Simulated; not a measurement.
## AlN (F-43m): V_N, q = +3

How does the lattice of AlN (F-43m) respond to V_N at charge +3, and which states lie at the filling edge? The model is a cell of 54 host atoms with 1 N taken out.

Method: plane-wave PAW DFT, r2SCAN; relaxation and single points of a defect supercell at fixed charge in a uniform background.

## (1) The structure

The cell holds 53 atoms: 27 Al and 26 N. Cell: a = 9.269 Å, b = 9.269 Å, c = 9.269 Å, α = 60.0°, β = 60.0°, γ = 60.0°. It derives from AlN (space group F-43m). Nearest the centre at fractional (0.417, 0.417, 0.417): Al28 at 1.89 Å, Al32 at 1.89 Å, Al44 at 1.89 Å, Al27 at 1.89 Å, N24 at 3.09 Å, N29 at 3.09 Å, N31 at 3.09 Å, N12 at 3.09 Å. The cell carries charge +3.

As a file:

```xyz
53
Lattice="0.0000 6.5542 6.5542 6.5542 0.0000 6.5542 6.5542 6.5542 0.0000" Properties=species:S:1:pos:R:3 pbc="T T T"
Al    0.0000    0.0000    0.0000
N     1.0924    1.0924    1.0924
Al    2.1847    2.1847    0.0000
N     3.2771    3.2771    1.0924
Al    4.3695    4.3695    0.0000
N     5.4618    5.4618    1.0924
Al    2.1847    0.0000    2.1847
N     3.2771    1.0924    3.2771
Al    4.3695    2.1847    2.1847
N     5.4618    3.2771    3.2771
Al    6.5542    4.3695    2.1847
N     7.6466    5.4618    3.2771
Al    4.3695    0.0000    4.3695
N     5.4618    1.0924    5.4618
Al    6.5542    2.1847    4.3695
N     7.6466    3.2771    5.4618
Al    8.7389    4.3695    4.3695
N     9.8313    5.4618    5.4618
Al    0.0000    2.1847    2.1847
N     1.0924    3.2771    3.2771
Al    2.1847    4.3695    2.1847
N     3.2771    5.4618    3.2771
Al    4.3695    6.5542    2.1847
N     5.4618    7.6466    3.2771
Al    2.1847    2.1847    4.3695
N     3.2771    3.2771    5.4618
Al    4.3695    4.3695    4.3695
Al    6.5542    6.5542    4.3695
N     7.6466    7.6466    5.4618
Al    4.3695    2.1847    6.5542
N     5.4618    3.2771    7.6466
Al    6.5542    4.3695    6.5542
N     7.6466    5.4618    7.6466
Al    8.7389    6.5542    6.5542
N     9.8313    7.6466    7.6466
Al    0.0000    4.3695    4.3695
N     1.0924    5.4618    5.4618
Al    2.1847    6.5542    4.3695
N     3.2771    7.6466    5.4618
Al    4.3695    8.7389    4.3695
N     5.4618    9.8313    5.4618
Al    2.1847    4.3695    6.5542
N     3.2771    5.4618    7.6466
Al    4.3695    6.5542    6.5542
N     5.4618    7.6466    7.6466
Al    6.5542    8.7389    6.5542
N     7.6466    9.8313    7.6466
Al    4.3695    4.3695    8.7389
N     5.4618    5.4618    9.8313
Al    6.5542    6.5542    8.7389
N     7.6466    7.6466    9.8313
Al    8.7389    8.7389    8.7389
N     9.8313    9.8313    9.8313
```

Screening for the image-charge correction: ε∞ = 4.64, ε0 = 8.51, computed on the host (DFPT, PBEsol, on the r2SCAN cell), and a cell off the functional's own equilibrium shifts the ionic part.

The cell's shortest repeat is 9.3 Å.

## (2) Geometry, r2SCAN

Each atom starts 0.05 Å or so off its site in a random direction: a symmetric start keeps its symmetry, and would miss off-centre moves and Jahn–Teller distortions. Forces are taken at one point at (¼, ¼, ¼). The cell holds 3 electrons fewer than the neutral one, with a uniform background that keeps it neutral on the whole.

qp3.relax/input.yaml

```yaml
crystal:
  lattice:
    - [0.0, 2.18472995, 2.18472995]
    - [2.18472995, 0.0, 2.18472995]
    - [2.18472995, 2.18472995, 0.0]
  atoms:
    - { symbol: Al, position: [0.0, 0.0, 0.0] }
    - { symbol: "N", position: [0.25, 0.25, 0.25] }
  supercell: [3, 3, 3]
  defects: [{ vacancy: 27 }]
total_charge: 3
basis:
  ecutwfc: 500
  xc_grid: 2
hamiltonian:
  xc: r2scan
  pseudopotentials: { kind: paw, paw: { folder: soft_1 } }
kpoints:
  mp_grid: { grid: [1, 1, 1], shift: [0.25, 0.25, 0.25] }
scf:
  occupations: { method: fixed }
  max_iter: 80
output:
  forces: true
  charged_corrections: { epsilon: 4.64, static_epsilon: 8.51 }
relax:
  f_tol: 0.02
  max_steps: 80
  random_displacement: { amplitude: 0.05, seed: 1739 }
checkpoint:
  write: "../qp3.relax.run"
  compress: false
  write_wavefunctions: true
  write_every: 100000
```

The run is started by

```console
$ dft run input.yaml --threads 4 --pin off --max-ram 7536MiB --backend cpu --events-out ev --progress --plain --runs-dir out
```

Numbers of over 12 decimals in the logs are rounded to 6 here.

The program printed:

```text
[... repeated set-up lines and file paths are left out, and long positions are rounded to six places ...]
Engine: dft, x86_64-unknown-linux-gnu
Pseudopotentials: kind: paw
Pseudopotential: Al, paw, valence charge 3, recommended cutoff 500 eV (meta_gga), soft_1/Al.paw
Pseudopotential: N, paw, valence charge 5, recommended cutoff 500 eV (meta_gga), soft_1/N.paw
Functional definition: r2SCAN
  parameter k0 = 0.174
  parameter k1 = 0.065
  parameter a1 = 4.9479
  exchange = r2scan_x(k0 = k0, k1 = k1, a1 = a1)
  correlation = r2scan_c
Crystal: 53 atoms, lattice volume = 563.102 Å³
Basis set: ecut = 500 eV, 14331 PW (Γ), exchange–correlation on 144×144×144 points (8 copies of the dense FFT grid, shifted against one another)
Bands: 157, of which v1, the nominal top of the filled ones, is band 104 counted from 1 (103 counted from 0)
Symmetry: 1 space group operations
k-points: 1
Non-local potential: Al, projectors of the file, l = 0: 2, l = 1: 2, l = 2: 1
Non-local potential: N, projectors of the file, l = 0: 2, l = 1: 2, l = 2: 1
PAW form: soft (Blöchl's): semilocal exchange-correlation on the pseudo side does not see the compensation charge
PAW frozen core: Al, regenerated for the run's functional (the file was generated under x = pbe(κ = 0.804, μ = 0.219515), c = pbe(β = 0.066725))
PAW frozen core: N, regenerated for the run's functional (the file was generated under x = pbe(κ = 0.804, μ = 0.219515), c = pbe(β = 0.066725))
PAW one-centre angular grid: Al, 302 points (default); XC on 160 Gauss nodes
PAW one-centre angular grid: N, 302 points (default); XC on 160 Gauss nodes
Initial density: superposition of atomic densities (chi_scale 0.1, normalization cell, long waves kept (reshape's long-wave potential 0.17 eV rms))
Initial wavefunctions: pseudopotential atomic-orbital guess
Functional: x = r2scan, c = r2scan; τ floored in thin density (d = 2e-4 eV/Å³)
SCF iter   1: F=—  HF=-24737.557520 eV  |F-HF|=—  |Δ(HF+E_count)|=         —  Δρ=1.51e-1  dr2=1.73e2  dr2_τ=1.63e1  ethr=3.10e-3  ⟨swp⟩=5.0  Hψ=503  notcnv=0  defer=50
preconditioner: auto → Resta (q_TF=auto, 2.311 Å⁻¹)  ε∞=3.2  [insulator: Δε(μ)=2.601 eV  Ē_g=15.155 eV  n_scr=112 (ndim 8)  ℏωp=22.6 eV  f_vac=0.000  ε∞_Penn≈3.2]
SCF iter   2: F=—  HF=-24694.503935 eV  |F-HF|=—  |Δ(HF+E_count)|=    4.31e1  Δρ=5.01e-2  dr2=1.06e1  dr2_τ=4.28e0  ethr=3.10e-3  ⟨swp⟩=3.0  Hψ=317  notcnv=0  defer=51
SCF iter   3: F=—  HF=-24696.820939 eV  |F-HF|=—  |Δ(HF+E_count)|=    2.32e0  Δρ=3.16e-2  dr2=5.16e0  dr2_τ=2.77e-1  ethr=3.10e-3  ⟨swp⟩=3.0  Hψ=246  notcnv=0  defer=50
SCF iter   4: F=—  HF=-24697.923622 eV  |F-HF|=—  |Δ(HF+E_count)|=    1.10e0  Δρ=2.90e-2  dr2=7.96e0  dr2_τ=4.94e-1  ethr=2.48e-3  ⟨swp⟩=2.0  Hψ=190  notcnv=0  defer=51
SCF iter   5: F=—  HF=-24697.200612 eV  |F-HF|=—  |Δ(HF+E_count)|=   7.23e-1  Δρ=1.41e-2  dr2=3.53e0  dr2_τ=3.99e-2  ethr=2.48e-3  ⟨swp⟩=2.0  Hψ=167  notcnv=0  defer=51
SCF iter   6: F=—  HF=-24697.077982 eV  |F-HF|=—  |Δ(HF+E_count)|=   1.23e-1  Δρ=9.13e-3  dr2=8.39e-1  dr2_τ=3.57e-2  ethr=1.70e-3  ⟨swp⟩=2.0  Hψ=109  notcnv=0  defer=51
SCF iter   7: F=—  HF=-24697.001701 eV  |F-HF|=—  |Δ(HF+E_count)|=   7.63e-2  Δρ=7.69e-3  dr2=8.46e-1  dr2_τ=1.51e-2  ethr=4.04e-4  ⟨swp⟩=2.0  Hψ=167  notcnv=0  defer=51
SCF iter   8: F=—  HF=-24696.969848 eV  |F-HF|=—  |Δ(HF+E_count)|=   3.19e-2  Δρ=3.44e-3  dr2=1.27e-1  dr2_τ=6.43e-3  ethr=4.04e-4  ⟨swp⟩=1.0  Hψ=108  notcnv=0  defer=49
SCF iter   9: F=—  HF=-24696.962688 eV  |F-HF|=—  |Δ(HF+E_count)|=   7.16e-3  Δρ=1.57e-3  dr2=2.37e-2  dr2_τ=1.85e-3  ethr=6.10e-5  ⟨swp⟩=2.0  Hψ=110  notcnv=0  defer=51
SCF iter  10: F=—  HF=-24696.961719 eV  |F-HF|=—  |Δ(HF+E_count)|=   9.69e-4  Δρ=1.22e-3  dr2=1.37e-2  dr2_τ=7.47e-4  ethr=1.14e-5  ⟨swp⟩=2.0  Hψ=124  notcnv=0  defer=51
SCF iter  11: F=—  HF=-24696.961078 eV  |F-HF|=—  |Δ(HF+E_count)|=   6.41e-4  Δρ=3.22e-4  dr2=1.42e-3  dr2_τ=5.23e-5  ethr=6.57e-6  ⟨swp⟩=1.0  Hψ=108  notcnv=0  defer=50
SCF iter  12: F=—  HF=-24696.960846 eV  |F-HF|=—  |Δ(HF+E_count)|=   2.32e-4  Δρ=2.86e-4  dr2=5.24e-4  dr2_τ=2.04e-5  ethr=6.83e-7  ⟨swp⟩=1.0  Hψ=157  notcnv=0  defer=49
SCF iter  13: F=—  HF=-24696.960979 eV  |F-HF|=—  |Δ(HF+E_count)|=   1.33e-4  Δρ=5.62e-4  dr2=3.36e-3  dr2_τ=1.20e-4  ethr=2.52e-7  ⟨swp⟩=2.0  Hψ=144  notcnv=0  defer=50  recentre
SCF iter  14: F=—  HF=-24696.960862 eV  |F-HF|=—  |Δ(HF+E_count)|=   1.17e-4  Δρ=2.42e-4  dr2=5.99e-4  dr2_τ=1.55e-5  ethr=2.52e-7  ⟨swp⟩=2.0  Hψ=143  notcnv=0  defer=50
SCF iter  15: F=—  HF=-24696.960845 eV  |F-HF|=—  |Δ(HF+E_count)|=   1.69e-5  Δρ=3.87e-5  dr2=1.34e-5  dr2_τ=5.87e-7  ethr=2.52e-7  ⟨swp⟩=1.0  Hψ=108  notcnv=0  defer=51
SCF iter  16: F=-24696.960846 eV  HF=-24696.960846 eV  |F-HF|=7.12e-8  |Δ(HF+E_count)|=   6.09e-7  Δρ=1.95e-5  dr2=1.98e-6  dr2_τ=1.10e-7  ethr=4.81e-9  ⟨swp⟩=3.0  Hψ=345  notcnv=0
SCF 1 converged in 16 iterations: F = -24696.960846 eV  dr2 = 1.98e-6
  greatest PAW one-centre occupation: 0.800 electrons in one spin orbital (limit 2), on the N atom at site 15 (counted from 0), in its partial waves of l = 0
relax step   1: F+E_penalty+E_count = -24696.96084574 eV  Δ(F+E_penalty+E_count) = +0.000e0 eV  max|allowed force component| = 1.955e0 eV/Å  Δτ_max = 0.0000 Å  (16 SCF iters, dr2 threshold 1.00e-5 eV, accepted)
[... the SCF cycles and remarks between the steps are left out from here to the last step ...]
relax step   2: F+E_penalty+E_count = -24698.31754941 eV  Δ(F+E_penalty+E_count) = -1.357e0 eV  max|allowed force component| = 1.643e0 eV/Å  Δτ_max = 0.1128 Å  (14 SCF iters, dr2 threshold 1.00e-4 eV, accepted)
relax step   3: F+E_penalty+E_count = -24699.90038492 eV  Δ(F+E_penalty+E_count) = -1.583e0 eV  max|allowed force component| = 1.078e0 eV/Å  Δτ_max = 0.1947 Å  (7 SCF iters, dr2 threshold 1.00e-4 eV, accepted)
relax step   4: F+E_penalty+E_count = -24700.12781316 eV  Δ(F+E_penalty+E_count) = -2.274e-1 eV  max|allowed force component| = 5.421e-1 eV/Å  Δτ_max = 0.1323 Å  (5 SCF iters, dr2 threshold 1.00e-4 eV, accepted)
relax step   5: F+E_penalty+E_count = -24700.21399820 eV  Δ(F+E_penalty+E_count) = -8.619e-2 eV  max|allowed force component| = 1.593e-1 eV/Å  Δτ_max = 0.0383 Å  (4 SCF iters, dr2 threshold 7.43e-5 eV, accepted)
relax step   6: F+E_penalty+E_count = -24700.21893558 eV  Δ(F+E_penalty+E_count) = -4.937e-3 eV  max|allowed force component| = 7.006e-2 eV/Å  Δτ_max = 0.0264 Å  (5 SCF iters, dr2 threshold 2.19e-6 eV, accepted)
relax step   7: F+E_penalty+E_count = -24700.21762655 eV  Δ(F+E_penalty+E_count) = +1.309e-3 eV  max|allowed force component| = 8.587e-2 eV/Å  Δτ_max = 0.0063 Å  (5 SCF iters, dr2 threshold 4.24e-7 eV, rejected (line search))
SCF iter   1: F=—  HF=-24700.220325 eV  |F-HF|=—  |Δ(HF+E_count)|=         —  Δρ=3.59e-4  dr2=7.67e-4  dr2_τ=1.66e-3  ethr=3.48e-6  ⟨swp⟩=4.0  Hψ=312  notcnv=0  defer=51
SCF iter   2: F=—  HF=-24700.220152 eV  |F-HF|=—  |Δ(HF+E_count)|=   1.73e-4  Δρ=1.88e-4  dr2=2.22e-4  dr2_τ=2.58e-6  ethr=3.69e-7  ⟨swp⟩=1.0  Hψ=165  notcnv=0  defer=48
SCF iter   3: F=—  HF=-24700.220085 eV  |F-HF|=—  |Δ(HF+E_count)|=   6.65e-5  Δρ=4.26e-5  dr2=7.72e-6  dr2_τ=1.48e-6  ethr=1.07e-7  ⟨swp⟩=3.0  Hψ=204  notcnv=0  defer=45
SCF iter   4: F=—  HF=-24700.219852 eV  |F-HF|=—  |Δ(HF+E_count)|=   2.34e-4  Δρ=1.58e-5  dr2=1.16e-6  dr2_τ=1.27e-7  ethr=3.71e-9  ⟨swp⟩=2.0  Hψ=216  notcnv=0  defer=45
SCF iter   5: F=—  HF=-24700.219852 eV  |F-HF|=—  |Δ(HF+E_count)|=   3.72e-7  Δρ=5.95e-6  dr2=1.72e-7  dr2_τ=7.27e-9  ethr=5.57e-10  ⟨swp⟩=2.0  Hψ=189  notcnv=0  defer=45
SCF iter   6: F=-24700.219852 eV  HF=-24700.219852 eV  |F-HF|=7.36e-9  |Δ(HF+E_count)|=   3.06e-8  Δρ=2.06e-6  dr2=2.06e-8  dr2_τ=1.92e-9  ethr=4.81e-11  ⟨swp⟩=3.0  Hψ=369  notcnv=0
SCF 8 converged in 6 iterations: F = -24700.219852 eV  dr2 = 2.06e-8
relax step   8: F+E_penalty+E_count = -24700.21985230 eV  Δ(F+E_penalty+E_count) = -9.167e-4 eV  max|allowed force component| = 7.618e-3 eV/Å  Δτ_max = 0.0031 Å  (6 SCF iters, accepted)
NSCF: frozen V_eff on 1 k-points
the band table was solved once a step of the walk had ended and its energy, with any forces and stress, was formed, with the checks that follow a solve (927 applications of the Hamiltonian). They found nothing against the state; [...]
iter 1 solved again at ethr=9.88e-12 eV; its pass at ethr=3.10e-3 eV (dr2=2.06e-8 eV) is discarded
SCF iter   1: F=—  HF=-24700.219852 eV  |F-HF|=—  |Δ(HF+E_count)|=         —  Δρ=2.06e-6  dr2=2.05e-8  dr2_τ=1.91e-9  ethr=9.88e-12  ⟨swp⟩=1.0  Hψ=438  notcnv=0
SCF iter   2: F=-24700.219852 eV  HF=-24700.219852 eV  |F-HF|=2.11e-10  |Δ(HF+E_count)|=   1.78e-9  Δρ=9.38e-7  dr2=4.32e-9  dr2_τ=3.94e-10  ethr=9.87e-12  ⟨swp⟩=3.0  Hψ=345  notcnv=0
SCF 9 converged in 2 iterations: F = -24700.219852 eV  dr2 = 4.32e-9
NSCF: frozen V_eff on 1 k-points
the band table was solved once a step of the walk had ended and its energy, with any forces and stress, was formed, with the checks that follow a solve (623 applications of the Hamiltonian). They found nothing against the state; [...]
SCF converged after 2 iterations
Free energy (F): -24700.219852 eV
Harris-Foulkes:  -24700.219852 eV  (|F-HF|=2.11e-10)
Internal energy: -24700.219852 eV  (E = F + TS)
E sigma→0 (E₀):  -24700.219852 eV
Fermi energy:    6.630495 eV
--- Per-component energies (eV) ---
  E_band       = 272.367287
  E_kinetic    = 4095.061850
  E_local      = -5885.731778  (includes V_loc(G=0)·N_el)
  E_nonlocal   = 1138.975607
  E_hartree    = 2229.895175
  E_xc         = -2510.966167
  E_vxc        = -3057.106875  (∫ρ·V_xc dr)
  E_paw        = -16203.147270  (= ΣΔE_a)
  E_vpaw       = -641.537786  (= ΣTr[D̂ρ^β])
  E_aug_tail   = -0.000213  (compensation charges beyond the density's cutoff)
  E_vtau       = 162.916293  (kinetic-family band-sum trace: ∫τ·v_τ [+ j·A + Jᵃ·Aᵃ] dr)
  E_ewald      = -7561.915454
  E_core_change = -2.391603  (= ΣΔE_core)
  E_smearing   = -0.000000  (= −TS)
  E_closure    = 0.000000  (closes the sum)
  E_deformation_potential = 51.009916  (in the stress; not in F)
  Σ components = -24700.219852   (vs F -24700.219852, Δ=0.00e0)
--- Forces (eV/Å), atoms counted from 1 ---
  atom   1  Al     0.00368704     0.00193933    -0.00026416
  atom   2  N     -0.00082558     0.00028740     0.00089227
  [... 9 atoms left out ...]
  atom  12  N     -0.00162063     0.00340076     0.00131015
  [... 3 atoms left out ...]
  atom  16  N     -0.00188515     0.00124437     0.00445286
  [... 10 atoms left out ...]
  atom  27  Al    -0.00263317    -0.00174416    -0.00224589
  atom  28  Al     0.00495591     0.00380559     0.00205324
  atom  29  N      0.00076665    -0.00111134    -0.00062980
  [... 1 atom left out ...]
  atom  31  N      0.00319468    -0.00133413    -0.00149188
  atom  32  Al     0.00194933     0.00377333     0.00442173
  atom  33  N      0.00406006    -0.00309904     0.00141532
  [... 10 atoms left out ...]
  atom  44  Al     0.00246817     0.00414571     0.00324643
  atom  45  N     -0.00383814    -0.00176755    -0.00076336
  [... 8 atoms left out ...]
  max |Σ_I F_I| component: 1.24e-2 eV/Å
--- Charged-cell corrections in eV (Makov–Payne, q = +3.000 e, ε = 8.510) ---
  F (periodic)     = -24700.219852  (uncorrected; the corrections below are reported, never added to it)
  E_corr1          = +2.663250  (monopole, q²α_M/2εL)
  F Makov-Payne    = -24697.556602  (F + E_corr1; no measured alignment; for a localised charge, not one spread in a band: unchecked)
  no potential alignment in this run, which stands beside a crystal: run the host's input off dft write-host-input, and read the two finished runs by dft place-levels (neither reads a slab, a wire or a sheet, whose cell leaves a vacuum)
--- Band table (eV) ---
  k-point 0: bands = ["-9.0383", "-8.3544", "-8.0601", "-8.0599", [... 149 left out ...] "17.8144", "17.8298", "17.8300", "18.2733"]
--- Relaxed structure (8 steps of the walk, 7 accepted, 0 SCFs on fresh bases) ---
  F+E_penalty+E_count = -24700.21985230 eV   max|allowed force component| = 7.618e-3 eV/Å
  atoms:
    - { symbol: Al, position: [-0.000494, -0.001158, -0.001194] }
    - { symbol: N, position: [0.083846, 0.083214, 0.083167] }
    [... 9 atoms left out ...]
    - { symbol: N, position: [0.082915, 0.417439, 0.748273] }
    [... 3 atoms left out ...]
    - { symbol: N, position: [0.082871, 0.748344, 0.417387] }
    [... 10 atoms left out ...]
    - { symbol: Al, position: [0.316789, 0.316147, 0.316135] }
    - { symbol: Al, position: [0.316872, 0.316260, 0.715875] }
    - { symbol: N, position: [0.418119, 0.417465, 0.748164] }
    [... 1 atom left out ...]
    - { symbol: N, position: [0.418064, 0.748306, 0.082239] }
    - { symbol: Al, position: [0.316817, 0.715959, 0.316182] }
    - { symbol: N, position: [0.418105, 0.748165, 0.417406] }
    [... 10 atoms left out ...]
    - { symbol: Al, position: [0.716546, 0.316269, 0.316201] }
    - { symbol: N, position: [0.748855, 0.417476, 0.417435] }
    [... 8 atoms left out ...]
```

It took 92 s on 4 threads of Intel Xeon Platinum 8259CL at 2.50GHz (Skylake/Cascade Lake), shared host; peak memory 1.2 GiB.

Relaxation path:

```
step  energy less that of the first step (eV)  largest force component (eV/Å)
   1                                   0.0000                          1.9547
   2                                  -1.3567                          1.6429
   3                                  -2.9395                          1.0782
   4                                  -3.1670                          0.5421
   5                                  -3.2532                          0.1593
   6                                  -3.2581                          0.0701
   7                                  -3.2568                          0.0859
   8                                  -3.2590                          0.0076
```

Relaxation step 7 was tried and not accepted.

The atoms that moved most (Å, from the sites as typed, ahead of the random displacement, the mean shift of all atoms taken out):

```
atom      dx      dy      dz  length
Al27  -0.220  -0.220  -0.220   0.381
Al32   0.216  -0.219   0.216   0.376
Al28   0.216   0.216  -0.219   0.376
Al44  -0.219   0.216   0.216   0.376
Al23   0.002  -0.003  -0.029   0.030
Al15  -0.003  -0.029   0.002   0.029
Al30   0.002  -0.029  -0.003   0.029
Al11  -0.003   0.002  -0.029   0.029
```

The largest force component ends at 0.0076 eV/Å, within the tolerance of 0.02 eV/Å. The energy fell by 3.26 eV, counted from the randomly displaced start.

The atoms nearest to the centre after the run:

| atom | distance (Å) |
| --- | --- |
| Al28 | 2.264 |
| Al32 | 2.265 |
| Al44 | 2.270 |
| Al27 | 2.277 |
| N33 | 3.083 |
| N29 | 3.083 |
| N10 | 3.084 |
| N12 | 3.084 |
| N16 | 3.084 |
| N24 | 3.086 |
| N45 | 3.086 |
| N26 | 3.087 |
| N22 | 3.087 |
| N31 | 3.087 |
| N39 | 3.089 |
| N43 | 3.090 |

[end of part 1 of 2]

[Logs are printed without paths, hosts, clocks, repeated set-up lines and the standing remarks that a program may print on its own settings, such as how far it seeks lower states.]

[Hosts, paths, dates, database ids (printed as entryN), source tags and the programs' standing remarks are cut or masked in the printed files.]

[A defect's name tells the site on which it was built; relaxed atoms can leave that site.]

[For some hosts the program warned that the k-mesh of the response run may be too coarse for force constants and the static dielectric constant; such warnings are not shown here.]
